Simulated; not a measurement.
## Bands by layer and vacuum level of the (100) face of CsCl-type AlCo (8-atom slab)

Wanted: the bands by layer, the work function or ionisation potential, and valence spectra of the (100) face of CsCl-type AlCo (8-atom slab).

Program: an electronic-structure code. Level of theory: DFT, PBE, plane-wave PAW, default files, scalar-relativistic. Results are calculated unless marked as measured.

### Step 1. The starting structure

The structure is cubic, space group Pm-3m (No. 221). Conventional cell: a = 2.819 Å, b = 2.819 Å, c = 2.819 Å, α = 90.00°, β = 90.00°, γ = 90.00°. Nearest to Co lie 8 Al at 2.44 Å. Nearest to Al lie 8 Co at 2.44 Å. Farther neighbours are not listed.

Structure file:

```cif
data_structure
_symmetry_space_group_name_H-M 'Pm-3m'
_symmetry_Int_Tables_number 221
_cell_length_a 2.8194
_cell_length_b 2.8194
_cell_length_c 2.8194
_cell_angle_alpha 90.000
_cell_angle_beta 90.000
_cell_angle_gamma 90.000
_cell_volume 22.41
loop_
_atom_site_label
_atom_site_type_symbol
_atom_site_symmetry_multiplicity
_atom_site_Wyckoff_symbol
_atom_site_fract_x
_atom_site_fract_y
_atom_site_fract_z
_atom_site_occupancy
Co1 Co 1 b 0.50000 0.50000 0.50000 1
Al1 Al 1 a 0.00000 0.00000 0.00000 1
```

### Step 2. The crystal that the slab is cut from

The crystal itself, as given and without relaxation, is the reference for what the surface changes.

The input, input.yaml:

```yaml
crystal:
  lattice:
    - [2.81940321, 0.0, 0.0]
    - [0.0, 2.81940321, 0.0]
    - [0.0, 0.0, 2.81940321]
  atoms:
    - { symbol: Co, position: [0.5, 0.5, 0.5], spin: 2.0 }
    - { symbol: Al, position: [0.0, 0.0, 0.0] }
magnetization:
  spin_polarized: true
kpoints:
  mp_grid: { grid: [14, 14, 14] }
scf:
  occupations: { method: fermi_dirac, width: 0.05 }
  n_extra_bands: 12
hamiltonian:
  xc: pbe
  pseudopotentials: { kind: paw }
output:
  forces: true
  stress: true
  efg: { contact_densities: true }
  dos:
    projected: true
    de: 0.05
    e_range: [-30, 12]
    nscf_kmesh: { grid: [20, 20, 20] }
```

Started as:

```
$ dft run input.yaml --threads 4 --pin off --max-ram 12288MiB --backend cpu --events-out ev --progress --plain --runs-dir out
```

Numbers of over 12 decimals in the logs are rounded to 6 here.

The log of the run:

```text
scf.n_extra_bands = 12 over 10 filled bands (N_el = 20.0): the run solves 22 bands
Engine: dft, x86_64-unknown-linux-gnu
Pseudopotentials: kind: paw
Pseudopotential: Co, paw, valence charge 17, recommended cutoff 420 eV (normal), Co.paw
Pseudopotential: Al, paw, valence charge 3, recommended cutoff 420 eV (normal), Al.paw
Functional definition: PBE
  parameter kappa = 0.804
  parameter beta = 0.066725
  exchange = pbe_x(kappa = kappa, mu = beta*pi^2/3)
  correlation = pbe_c(beta = beta)
Crystal: 2 atoms, lattice volume = 22.412 Å³
Basis set: ecut = 420 eV, 461 PW (Γ), exchange–correlation on 40×40×40 points (8 copies of the dense FFT grid, shifted against one another)
Bands: 22, of which v1, the nominal top of the filled ones, is band 10 counted from 1 (9 counted from 0)
Symmetry: 48 space group operations
Space group: Pm-3m (ITA 221), of the structure as read, at distance tolerance 2.8e-5 Å
Magnetic group: BNS 221.92 (UNI 1594), of the structure as read, at distance tolerance 2.8e-5 Å
k-points: 120 of 2744
Non-local potential: Co, projectors of the file, l = 0: 3, l = 1: 2, l = 2: 3, l = 3: 1
Non-local potential: Al, projectors of the file, l = 0: 2, l = 1: 2, l = 2: 1
PAW form: soft (Blöchl's): semilocal exchange-correlation on the pseudo side does not see the compensation charge
PAW one-centre angular grid: Co, 590 points (default); XC on 64 Gauss nodes
PAW one-centre angular grid: Al, 110 points (default); XC on 64 Gauss nodes
Initial density: superposition of atomic densities (chi_scale 0.1, normalization cell)
Starting moments: Σ|m| = 2 μB on 1 of 2 sites
Initial wavefunctions: pseudopotential atomic-orbital guess
Functional: x = pbe(κ = 0.804, μ = 0.219515), c = pbe(β = 0.066725)
SCF iter   1: F=—  HF=-5664.406427 eV  |F-HF|=—  |Δ(HF+E_count)|=         —  Δρ=2.35e-1 (↑2.35e-1 ↓1.18e-1)  dr2=2.18e0  dr2_m=6.16e0  M=0.116 μB ∫|m|=0.258 μB  β_m=0.30  ethr=3.10e-3  ⟨swp⟩=5.2  Hψ=22371  notcnv=0  defer=268
Mixer restart at iter 1: flushing history
preconditioner: auto → none  [metal: Δε(μ)=0.012 eV  Ē_g=17.334 eV  σ=0.050 eV  W_gap=0.06  n_scr=6 (ndim 8)  ℏωp=27.2 eV  f_vac=0.000  D(μ)=0.89/eV (n_scr^D=6)  sad-step TF]
SCF iter   2: F=—  HF=-5663.516578 eV  |F-HF|=—  |Δ(HF+E_count)|=   8.90e-1  Δρ=1.36e-1 (↑1.16e-1 ↓1.36e-1)  dr2=2.49e-1  dr2_m=3.20e0  M=0.110 μB ∫|m|=0.209 μB  β_m=0.52  ethr=3.10e-3  ⟨swp⟩=2.5  Hψ=10491  notcnv=0  defer=1190
SCF iter   3: F=—  HF=-5665.402574 eV  |F-HF|=—  |Δ(HF+E_count)|=    1.89e0  Δρ=1.24e-1 (↑1.24e-1 ↓2.70e-2)  dr2=2.87e0  dr2_m=5.56e-1  M=0.067 μB ∫|m|=0.135 μB  β_m=0.49  ethr=1.24e-3  ⟨swp⟩=3.0  Hψ=11631  notcnv=0  defer=1183
SCF iter   4: F=—  HF=-5664.776324 eV  |F-HF|=—  |Δ(HF+E_count)|=   6.26e-1  Δρ=1.48e-2 (↑8.62e-3 ↓1.48e-2)  dr2=7.46e-2  dr2_m=2.10e-3  M=0.032 μB ∫|m|=0.069 μB  β_m=0.74  ethr=1.24e-3  ⟨swp⟩=2.3  Hψ=11405  notcnv=0  defer=1186
SCF iter   5: F=—  HF=-5664.828237 eV  |F-HF|=—  |Δ(HF+E_count)|=   5.19e-2  Δρ=1.53e-2 (↑1.07e-2 ↓1.53e-2)  dr2=9.65e-2  dr2_m=1.13e-3  M=0.019 μB ∫|m|=0.041 μB  β_m=0.87  ethr=3.73e-4  ⟨swp⟩=2.0  Hψ=7795  notcnv=0  defer=1191
SCF iter   6: F=—  HF=-5664.826202 eV  |F-HF|=—  |Δ(HF+E_count)|=   2.04e-3  Δρ=3.59e-3 (↑3.59e-3 ↓2.12e-3)  dr2=5.01e-3  dr2_m=1.18e-4  M=0.005 μB ∫|m|=0.010 μB  β_m=0.79  ethr=3.73e-4  ⟨swp⟩=2.5  Hψ=8542  notcnv=0  defer=1197
SCF iter   7: F=—  HF=-5664.826336 eV  |F-HF|=—  |Δ(HF+E_count)|=   1.34e-4  Δρ=1.65e-3 (↑1.65e-3 ↓3.84e-4)  dr2=5.56e-4  dr2_m=8.89e-5  M=0.004 μB ∫|m|=0.009 μB  β_m=0.89  ethr=2.50e-5  ⟨swp⟩=1.0  Hψ=6831  notcnv=0  defer=1197
SCF iter   8: F=—  HF=-5664.826314 eV  |F-HF|=—  |Δ(HF+E_count)|=   2.16e-5  Δρ=3.85e-4 (↑3.85e-4 ↓9.58e-5)  dr2=4.21e-5  dr2_m=4.80e-6  M=0.001 μB ∫|m|=0.002 μB  β_m=0.89  ethr=2.78e-6  ⟨swp⟩=1.0  Hψ=5285  notcnv=0  defer=1197
SCF iter   9: F=—  HF=-5664.826341 eV  |F-HF|=—  |Δ(HF+E_count)|=   2.65e-5  Δρ=5.99e-5 (↑5.99e-5 ↓4.61e-5)  dr2=2.13e-6  dr2_m=1.23e-8  M=0.000 μB ∫|m|=0.000 μB  β_m=0.94  ethr=2.11e-7  ⟨swp⟩=1.0  Hψ=5285  notcnv=0  defer=1197
SCF iter  10: F=—  HF=-5664.826341 eV  |F-HF|=—  |Δ(HF+E_count)|=   3.90e-7  Δρ=1.26e-5 (↑1.26e-5 ↓3.48e-6)  dr2=3.95e-8  dr2_m=4.61e-9  M=0.000 μB ∫|m|=0.000 μB  β_m=0.93  ethr=1.06e-8  ⟨swp⟩=1.3  Hψ=5664  notcnv=0  defer=1197
SCF iter  11: F=—  HF=-5664.826341 eV  |F-HF|=—  |Δ(HF+E_count)|=   4.33e-9  Δρ=9.16e-7 (↑7.97e-7 ↓9.16e-7)  dr2=2.99e-10  dr2_m=5.73e-12  M=0.000 μB ∫|m|=0.000 μB  β_m=0.96  ethr=1.97e-10  ⟨swp⟩=2.2  Hψ=7347  notcnv=0  defer=1197
SCF iter  12: F=-5664.826341 eV  HF=-5664.826341 eV  |F-HF|=2.73e-12  |Δ(HF+E_count)|=  3.00e-11  Δρ=4.06e-8 (↑3.45e-8 ↓4.06e-8)  dr2=4.36e-13  dr2_m=1.69e-13  M=0.000 μB ∫|m|=0.000 μB  ethr=1.50e-12  ⟨swp⟩=6.3  Hψ=21828  notcnv=0
SCF 1 converged in 12 iterations: F = -5664.826341 eV  dr2 = 4.36e-13
  greatest PAW one-centre occupation: 1.000 electrons in one spin orbital (limit 2), on the Co atom at site 0 (counted from 0), in its partial waves of l = 1
WARN: the starting moments were not kept: the SCF closed with an absolute magnetisation of 7.1e-7 μB, where they sum to 2 μB in size (1 site). That is at most 0.1 of that sum. Measured as dr2_m measures the in/out step, that magnetisation stands 1.0e-12 eV from none, at or under the dr2_threshold of 1.0e-7 eV: it is no larger than a step whose dr2_m would equal this threshold. The system may hold no moment; this SCF  [...]
NSCF: frozen V_eff on 286 k-points
SCF converged after 12 iterations
Magnetization: 0.0000 μB (10.0000 up, 10.0000 down)
Absolute magnetization: 0.0000 μB (∫|ρ↑−ρ↓|, with the PAW one-centre terms)
Spin contamination: 0.0000 ħ² per cell (⟨S²⟩ above its minimum at these occupations)
Per-site moments (μB) at R_I (Å): [(5.646652727929015e-7, 1.007191), (-2.1149269477120864e-9, 1.007191)]
Free energy (F): -5664.826341 eV
Harris-Foulkes:  -5664.826341 eV  (|F-HF|=2.73e-12)
Internal energy: -5664.820106 eV  (E = F + TS)
E sigma→0 (E₀):  -5664.823223 eV
Entropy (-TS):   -0.006235 eV (-3.117 meV/atom)
Fermi energy:    15.066567 eV
--- Per-component energies (eV) ---
  E_band       = -274.239065
  E_kinetic    = 484.967496
  E_local      = -3632.407526  (includes V_loc(G=0)·N_el)
  E_nonlocal   = 466.546854
  E_hartree    = 1570.935906
  E_xc         = -201.390058
  E_vxc        = -237.666932  (∫ρ·V_xc dr)
  E_paw        = -1985.424625  (= ΣΔE_a)
  E_vpaw       = -497.550836  (= ΣTr[D̂ρ^β])
  E_aug_tail   = 0.000109  (compensation charges beyond the density's cutoff)
  E_ewald      = -2368.048262
  E_smearing   = -0.006235  (= −TS)
  E_closure    = 0.000000  (closes the sum)
  Σ components = -5664.826341   (vs F -5664.826341, Δ=0.00e0)
--- Forces (eV/Å), atoms counted from 1 ---
  atom   1  Co     0.00000000     0.00000000    -0.00000000
  atom   2  Al     0.00000000     0.00000000     0.00000000
  max |Σ_I F_I| component: 5.47e-29 eV/Å
--- Stress (GPa, compression-positive) ---
        6.655360       0.000000      -0.000000
       -0.000000       6.655360       0.000000
        0.000000       0.000000       6.655360
  P = ⅓ Tr σ = 6.6554 GPa (66.554 kbar)
--- PAW observables at the nuclei: V_zz in 10²¹ V/m², potentials from the cell's mean, atoms counted from 1 ---
  atom   1  Co V_zz =    -0.000000   η = 0.0000   by run symmetry: forbidden
            electrostatic potential = -3390.450288 V   contact ρ = 114689.732343 e/Å³   contact ρ_s (e/Å³): all electrons -0.000002, valence -0.000001
  atom   2  Al V_zz =    -0.000000   η = 0.0000   by run symmetry: forbidden
            electrostatic potential = -1237.523551 V   contact ρ = 10083.392948 e/Å³   contact ρ_s (e/Å³): all electrons +0.000000, valence +0.000000
--- Band table (eV; the first three rows and the last of 240) ---
  k-point 0 ↑: bands = [... 6 lower, 11.9316, 14.1786, 14.1786, 14.1786, 21.1570, 21.1570, 21.1570, 23.8831, ... 8 higher]
  k-point 1 ↑: bands = [... 6 lower, 11.9599, 14.1237, 14.1237, 14.1845, 20.2161, 21.2952, 21.2952, 23.8660, ... 8 higher]
  k-point 2 ↑: bands = [... 6 lower, 12.0407, 13.9765, 13.9765, 14.2009, 18.6609, 21.6929, 21.6929, 23.8156, ... 8 higher]
  k-point 119 ↓: bands = [... 6 lower, 10.9477, 14.8575, 14.8575, 17.3910, 17.3910, 17.3910, 19.4654, 20.5696, ... 8 higher]
```

Run time: 12 s. Hardware: 4 threads of Intel Xeon Platinum 8259CL at 2.50GHz (Skylake/Cascade Lake), shared host; peak memory 0.5 GiB.

The column dr2 measures how far the density is from self-consistency, as an energy; F and HF (Harris–Foulkes) agree once it is small.

Numbers from this step:

| Quantity | Value |
| --- | --- |
| free energy | -5664.8263 eV |
| energy at zero smearing | -5664.8232 eV |
| smearing term TS | 0.006235 eV |
| Fermi energy | 15.07 eV |
| symmetry operations | 48 |
| pressure | 6.655 GPa |
| zero of energy | Fermi level |
| share of occupied states in no projected shell | 0.0153 of the occupied states in the window |
| DOS at the Fermi level | 0.6145 states/eV/cell |

Recipe: projected DOS times atomic cross section and asymmetry factor (unpolarised light, 54.7° from the beam), occupied states only, Fermi edge at 300 K, a Lorentzian width of 0.2 eV growing by 0.03 eV per eV of binding energy, and a resolution of 0.2 eV. Curves are cut 10 eV under the photon energy, above any shell that the free atom's threshold puts out of reach, or at the lower edge of the window: 11.2 eV at 21.2 eV, 12.8 eV at 60 eV, 12.8 eV at 1486.7 eV, 12.8 eV at 2984.3 eV and 12.8 eV at 5414.7 eV. Matrix elements of the solid and inelastic losses aren't modelled, nor non-dipole terms, which matter above 3 keV.

Share of each shell in the spectrum's area (%), by photon energy:

```csv
shell,21.2 eV,60 eV,1486.7 eV,2984.3 eV,5414.7 eV
Co 4s,0.4,0.2,3.6,10.2,22.2
Co 3d,94.6,97.1,88.0,74.1,53.2
Al 3s,2.1,0.9,6.1,12.9,21.7
Al 3p,2.6,1.8,1.9,2.1,2.0
```

Cross sections used, in Mb an electron:

```csv
shell,21.2 eV,60 eV,1486.7 eV,2984.3 eV,5414.7 eV
Co 4s,0.043,0.044,3.4e-4,8.2e-5,2.2e-5
Co 3d,0.70,1.2,5.2e-4,3.7e-5,3.3e-6
Al 3s,0.15,0.11,3.5e-4,6.3e-5,1.3e-5
Al 3p,0.070,0.084,4.0e-5,3.8e-6,4.4e-7
```

At this lattice the functional leaves a pressure of 6.7 GPa, which widens the bands against the functional's own equilibrium. The starting moments died away, so the state found is non-magnetic. At the Fermi level the DOS is 0.61 states/eV a cell, and on the broadened curves Co 3d holds 78 % of the total there.

(Part 1 of 4 ends here.)

[Logs are printed without paths, hosts, clocks, repeated set-up lines and the standing remarks that a program may print on its own settings, such as how far it seeks lower states.]

[Hosts, paths, dates, database ids (printed as entryN), source tags and the programs' standing remarks are cut or masked in the printed files.]

[Maps of the electrostatic potential energy from the program leave out the sawtooth potential of an applied field or a dipole correction, so their vacuum need not be flat; work functions include it.]
